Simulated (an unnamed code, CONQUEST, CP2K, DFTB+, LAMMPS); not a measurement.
# Codes compared on K+ triflate in ethylene carbonate and vinylene carbonate and ethyl methyl carbonate at 300 K (117 atoms)

How near do other programs and methods come to a plane-wave reference for K+ triflate in ethylene carbonate and vinylene carbonate and ethyl methyl carbonate at 300 K (117 atoms)? A plane-wave run serves as the reference.

Method: Kohn-Sham DFT, PBE, PAW, plane waves, in the unnamed code.

## 1. The starting structure

The cell holds 117 atoms: 32 C, 33 O, 42 H, 2 S, 6 F and 2 K. Its edges and angles: a = 11.378 Å, b = 11.378 Å, c = 11.378 Å, α = 90.0°, β = 90.0°, γ = 90.0°. 3 ethylene carbonate, 3 vinylene carbonate, 3 ethyl methyl carbonate, 2 K+, 2 triflate placed at random, at 1.36 g/cm³; overlaps pushed apart, then 10 ps at 550 K with Joung-Cheatham ions (J. Phys. Chem. B 112, 9020 (2008)); MMFF94 bonds, angles, torsions, charges and radii (Halgren, J. Comput. Chem. 17, 490 (1996)) in harmonic and 12-6 forms; charges of ions scaled by 0.8. Snapshot after 30 ps at 300 K and fixed volume.

## 2. The reference run

The PAW files are the set soft_2.

File input.yaml:

```yaml
crystal:
  lattice:
    - [11.37843, 0.0, 0.0]
    - [0.0, 11.37843, 0.0]
    - [0.0, 0.0, 11.37843]
  atoms:
    - { symbol: C, position: [0.34798, 0.65216, 0.36] }
    - { symbol: C, position: [0.37363, 0.53522, 0.30616] }
    - { symbol: O, position: [0.48269, 0.50279, 0.34222] }
    - { symbol: C, position: [0.47664, 0.43428, 0.4431] }
    [... 107 atom lines left out ...]
    - { symbol: C, position: [0.93568, 0.20259, 0.6583] }
    - { symbol: F, position: [0.87932, 0.26353, 0.74302] }
    - { symbol: F, position: [0.85149, 0.18603, 0.56792] }
    - { symbol: F, position: [0.02304, 0.2727, 0.61697] }
    - { symbol: K, position: [0.71339, 0.97978, 0.8904] }
    - { symbol: K, position: [0.2775, 0.01342, 0.74538] }
kpoints:
  mp_grid: { grid: [1, 1, 1] }
hamiltonian:
  xc: pbe
scf:
  occupations: { method: fermi_dirac, width: 0.05 }
output:
  forces: true
  eigenvalues: true
  populations: true
  stress: true
```

Run with:

```console
$ dft run input.yaml --threads 4 --pin off --max-ram 8192MiB --backend cpu --events-out ev --progress --plain --runs-dir out
```

The program printed:

```text
[...]
Pseudopotentials: kind: paw
Pseudopotential: C, paw, valence charge 4, recommended cutoff 420 eV (normal), C.paw
Pseudopotential: O, paw, valence charge 6, recommended cutoff 420 eV (normal), O.paw
Pseudopotential: H, paw, valence charge 1, recommended cutoff 420 eV (normal), H.paw
Pseudopotential: S, paw, valence charge 6, recommended cutoff 420 eV (normal), S.paw
Pseudopotential: F, paw, valence charge 7, recommended cutoff 420 eV (normal), F.paw
Pseudopotential: K, paw, valence charge 9, recommended cutoff 420 eV (normal), K.paw
[... 5 lines on functional and potentials left out ...]
Crystal: 117 atoms, lattice volume = 1473.150 Å³
Basis set: ecut = 420 eV, 28671 PW (Γ), exchange–correlation on 160×160×160 points (8 copies of the dense FFT grid, shifted against one another)
Bands: 337, of which v1, the nominal top of the filled ones, is band 220 counted from 1 (219 counted from 0)
Symmetry: 1 space group operations
Space group: P1 (ITA 1), of the structure as read, at distance tolerance 1.1e-4 Å
k-points: 1
[... 13 lines on functional and potentials left out ...]
Initial density: superposition of atomic densities (neutral atoms: chi_scale 0, normalization atom), corrected by the library's trained network
Initial wavefunctions: pseudopotential atomic-orbital guess
[...]
SCF iter   1: F=—  HF=-37130.572646 eV  |F-HF|=—  |Δ(HF+E_count)|=         —  Δρ=5.65e-3  dr2=4.77e-1  ethr=1.77e-3  ⟨swp⟩=5.0  Hψ=1435  notcnv=0  defer=97
preconditioner: auto → Resta (q_TF=auto, 2.231 Å⁻¹)  ε∞=2.5  [insulator: Δε(μ)=4.024 eV  Ē_g=16.176 eV  σ=0.050 eV  W_gap=1.00  n_scr=256 (ndim 8)  ℏωp=19.7 eV  f_vac=0.299  D(μ)=0.00/eV (n_scr^D=0)  ε∞_Penn≈2.5]
[...]
SCF iter  10: F=—  HF=-37130.467648 eV  |F-HF|=—  |Δ(HF+E_count)|=   3.05e-8  Δρ=3.36e-6  dr2=1.50e-7  ethr=1.38e-10  ⟨swp⟩=2.0  Hψ=442  notcnv=0  defer=108
SCF iter  11: F=-37130.467648 eV  HF=-37130.467648 eV  |F-HF|=2.27e-9  |Δ(HF+E_count)|=   1.27e-8  Δρ=9.76e-7  dr2=1.46e-8  ethr=2.27e-11  ⟨swp⟩=17.0  Hψ=2167  notcnv=0
SCF 1 converged in 11 iterations: F = -37130.467648 eV  dr2 = 1.46e-8
[...]
SCF converged after 11 iterations
Free energy (F): -37130.467648 eV
Harris-Foulkes:  -37130.467648 eV  (|F-HF|=2.27e-9)
Internal energy: -37130.467648 eV  (E = F + TS)
E sigma→0 (E₀):  -37130.467648 eV
Fermi energy:    1.590268 eV
--- Per-component energies (eV) ---
[...]
Σ components = -37130.467648   (vs F -37130.467648, Δ=0.00e0)
--- Forces (eV/Å), atoms counted from 1 ---
  atom   1  C      0.53790262     0.84776871    -0.73243477
  atom   2  C     -1.53281008     2.38665736    -1.91202456
  atom   3  O      2.01391810    -2.82438794     2.34181084
  atom   4  C      0.65192325     0.11505800    -0.19276997
[...]
atom 117  K      0.65293993    -0.24250928    -0.18763896
  max |Σ_I F_I| component: 5.63e-5 eV/Å
--- Stress (GPa, compression-positive) ---
        2.170081      -0.216688      -0.162297
       -0.216688       3.884534       0.580157
       -0.162296       0.580158       1.552263
  P = ⅓ Tr σ = 2.5356 GPa (25.356 kbar)
--- Band table (eV) ---
  k-point 0: bands = ["-28.3753", "-27.5523", "-27.5042", "-27.1848", [... 321 levels ...], "10.2607", "10.3198", "10.3672", "10.3931", "10.4320", "10.4799", "10.5153", "10.5465", "10.6291", "10.6593", "10.7114", "10.7538"]
--- Löwdin populations: 117 sites ---
  site symbol       q [e]
     0      C      4.4653
     1      C      4.0567
     2      O      6.2560
[...]
116      K      8.1572
  spilling = 0.013544 (of n_electrons = 440.000000)
```

Run time: 31 s. Hardware: 4 threads of Intel Xeon Platinum 8259CL at 2.50GHz (Skylake/Cascade Lake), shared host; peak memory 1.8 GiB; 73 s of CPU time.

The column dr2 measures how far the density is from self-consistency, as an energy; F and HF (Harris–Foulkes) agree once it is small.

Read from the output:

| Quantity | Value |
| --- | --- |
| free energy | -37130.4676 eV |
| free energy per atom | -317.3544 eV/atom |
| SCF cycles | 11 |
| pressure | 2.536 GPa |
| r.m.s. force component | 1.235 eV/Å |
| longest force | 6.466 eV/Å |
| Fermi energy | 1.59 eV |
| gap (highest filled to lowest empty level) | 3.824 eV |
| spilling of the projection | 0.01354 |

Length of the force by element:

| element | coordination | atoms | mean length of the force (eV/Å) | spread | least | most |
| --- | --- | --- | --- | --- | --- | --- |
| C | all | 32 | 2.81 | 1.51 | 0.504 | 6.47 |
| F | all | 6 | 1.04 | 0.613 | 0.104 | 2.05 |
| H | all | 42 | 0.890 | 0.382 | 0.200 | 1.81 |
| K | all | 2 | 0.429 | 0.293 | 0.136 | 0.721 |
| O | all | 33 | 1.93 | 0.903 | 0.139 | 4.19 |
| S | all | 2 | 2.21 | 0.567 | 1.64 | 2.77 |

Löwdin charges by element (they lack the spilled electrons, 0.051 e an atom on average):

| element | coordination | atoms | mean charge (e) | spread | least | most |
| --- | --- | --- | --- | --- | --- | --- |
| C | all | 32 | 0.160 | 0.404 | -0.484 | 0.717 |
| F | all | 6 | -0.227 | 0.0151 | -0.252 | -0.211 |
| H | all | 42 | 0.208 | 0.019 | 0.171 | 0.251 |
| K | all | 2 | 0.828 | 0.0151 | 0.812 | 0.843 |
| O | all | 33 | -0.390 | 0.203 | -0.801 | -0.176 |
| S | all | 2 | 2.33 | 6.0e-4 | 2.33 | 2.33 |

The levels nearest the highest filled one (over half full), pooled over k-points and spins:

| level less the highest filled one (eV) | occupation |
| --- | --- |
| -0.758 | 2 |
| -0.591 | 2 |
| -0.497 | 2 |
| -0.177 | 2 |
| -0.148 | 2 |
| 0 | 2 |
| 3.82 | 0 |
| 4.63 | 0 |
| 4.74 | 0 |
| 4.83 | 0 |
| 4.96 | 0 |
| 5.01 | 0 |

The run ends at a pressure of 2.54 GPa, with forces up to 6.5 eV/Å.

## 3. The ladder

The programs:
- CONQUEST 1.3: pseudo-atomic orbitals (double zeta with polarisation, or contracted to multi-site or on-site support functions) with norm-conserving potentials on an integration grid.
- CP2K 2026.2: Gaussian basis with GTH pseudopotentials and a plane-wave density; labels give functional, basis (MOLOPT sets; SR short-range, UZH the newer set with its own potentials), grid cutoff/relative cutoff and solver (OT: orbital transformation; TRS4, TC2, SIGN: linear-scaling purification with its sparsity filter), or its built-in tight binding.
- DFTB+ 25.1: tight binding, with Slater–Koster sets (DFTB) or xTB through its tblite library.

All use the same cell and atoms; the electronic-structure runs use the same k-mesh, and an electronic temperature of 580 K (0.05 eV) where levels are smeared.

Differences are against the plane-wave reference, forces as r.m.s. over components; share is that over the reference's r.m.s. force, slope the least-squares factor from reference forces to these. Total energies of different programs have different zeros and aren't compared.

| run | Δ force, r.m.s. (meV/Å) | share (%) | slope | Δ pressure (GPa) | Δ gap (eV) | cores | CPU time | memory (GiB) |
| --- | --- | --- | --- | --- | --- | --- | --- | --- |
| reference | - | - | - | - | - | 4 | 73 s | 1.8 |
| CONQUEST PBE, grid 120 Ha | 320 | 25.9 | 1.004 | 1.98 | -0.0304 | 4 | - | - |
| CP2K PBE, DZVP-MOLOPT-SR, 600/50 Ry, OT DIIS | 170 | 13.8 | 1.020 | 0.902 | 0.0316 | 4 | - | - |
| CP2K PBE, DZVP-MOLOPT-SR, 600/50 Ry, SIGN filter 1e-04, SCF 1e-05 (coarse) | 581 | 47.0 | 1.150 | 1.20 | - | 4 | - | - |
| DFTB+ DFTB 3ob-3-1 | 502 | 40.7 | 0.952 | 0.408 | 1.02 | 1 | - | - |
| DFTB+ GFN2-xTB | 455 | 36.8 | 0.943 | -3.96 | -0.0241 | 1 | - | - |

Rows marked coarse were listed beforehand as settings not expected to be converged; some can still land near the reference.

CPU time is summed over cores on a shared host, where runs went side by side, so it is rough.

Runs without a result: DFTB+ IPEA1-xTB (ended with an error: overlap matrix not positive definite).

Mean charges by element (e), by run and scheme:

| run | scheme | C | O | H | S | F | K |
| --- | --- | --- | --- | --- | --- | --- | --- |
| reference | Löwdin | +0.16 | -0.39 | +0.21 | +2.33 | -0.23 | +0.83 |
| CP2K PBE, DZVP-MOLOPT-SR, 600/50 Ry, OT DIIS | Mulliken | +0.05 | -0.22 | +0.08 | +0.75 | -0.12 | +0.61 |
| CP2K PBE, DZVP-MOLOPT-SR, 600/50 Ry, OT DIIS | Hirshfeld | +0.06 | -0.15 | +0.04 | +0.40 | -0.06 | +0.32 |
| DFTB+ DFTB 3ob-3-1 | Mulliken | +0.30 | -0.44 | +0.09 | +1.08 | -0.32 | +0.51 |
| DFTB+ GFN2-xTB | Mulliken | +0.17 | -0.36 | +0.08 | +1.35 | -0.20 | +0.73 |

The reference's Löwdin charges lack the electrons that the projection spills, 0.051 e an atom on average.

Within one program, basis, potentials and functional, energies share a zero. Each run against its twin at the usual cutoff or grid and solver:

| run | twin | Δ energy (meV/atom) | Δ force, r.m.s. (meV/Å) |
| --- | --- | --- | --- |
| CP2K PBE, DZVP-MOLOPT-SR, 600/50 Ry, SIGN filter 1e-04, SCF 1e-05 | DZVP-MOLOPT-SR, 600/50 Ry, OT DIIS | 6.92 | 575 |

## 4. Summary of results

| Item | Value |
| --- | --- |
| reference r.m.s. force component | 1.23 eV/Å |
| nearest in forces | CP2K PBE, DZVP-MOLOPT-SR, 600/50 Ry, OT DIIS, 14 % |
| farthest in forces | CP2K PBE, DZVP-MOLOPT-SR, 600/50 Ry, SIGN filter 1e-04, SCF 1e-05 (coarse), 47 % |

The PBE runs in local orbitals, coarse settings apart, differ by 14 % (CP2K PBE, DZVP-MOLOPT-SR, 600/50 Ry, OT DIIS) to 26 % (CONQUEST PBE, grid 120 Ha); basis, grid and potentials can all enter. Tight binding differs by 37 % (DFTB+ GFN2-xTB) to 41 % (DFTB+ DFTB 3ob-3-1); it is another model, with fitted parameters of its own, and the xTB methods hold dispersion. Runs with settings chosen to be coarse differ by 47 % (CP2K PBE, DZVP-MOLOPT-SR, 600/50 Ry, SIGN filter 1e-04, SCF 1e-05), their programs' other errors included. The DFTB+ GFN2-xTB pressure misses by -4.0 GPa. At the same functional, gaps differ from the reference's 3.82 eV by between -0.03 and +0.03 eV. In pressure, CONQUEST PBE, grid 120 Ha misses by +2.0 GPa, at the same functional. Charges hang on model, scheme and program or settings: among these rows the mean for S runs from +0.40 to +2.33 e. In the reference: filled and empty levels are parted by 3.82 eV (at Γ alone); a semilocal functional tends to put such gaps too low. In a disordered cell it changes from sample to sample and from frame to frame. In the reference: mean Löwdin charges: C +0.16, F -0.23, H +0.21, K +0.83, O -0.39, S +2.33 e (they miss 1.4 % of the electrons, so they add up to more than the cell's charge). Periodic xTB results under one method name differ between programs and library versions (DFTB+ here holds tblite 0.3). The network of contacts between molecules at the start is that of the classical potential that made the cell, and needn't be the one that DFT or experiment would give. The reference's PBE has no dispersion term, which matters for the binding between molecules or layers. The density was typed from a rule of thumb and may lie off the real one at this temperature. The electronic-structure runs sample only Γ, in a cell whose shortest periodic width is 11 Å.

[Also dropped from logs without a mark: logging warnings of Python, and SIESTA's first energy breakdown and zero terms.]

[Logs are printed without paths, hosts, clocks, repeated set-up lines and the standing remarks that a program may print on its own settings, such as how far it seeks lower states.]

[Hosts, paths, dates, database ids (printed as entryN), source tags and the programs' standing remarks are cut or masked in the printed files.]

[The MMFF94 radii named for the starting cell were scaled by 0.96; in molecules described by MMFF94, hydrogen bound to N, O or S took a small fixed 12-6 site in their place.]
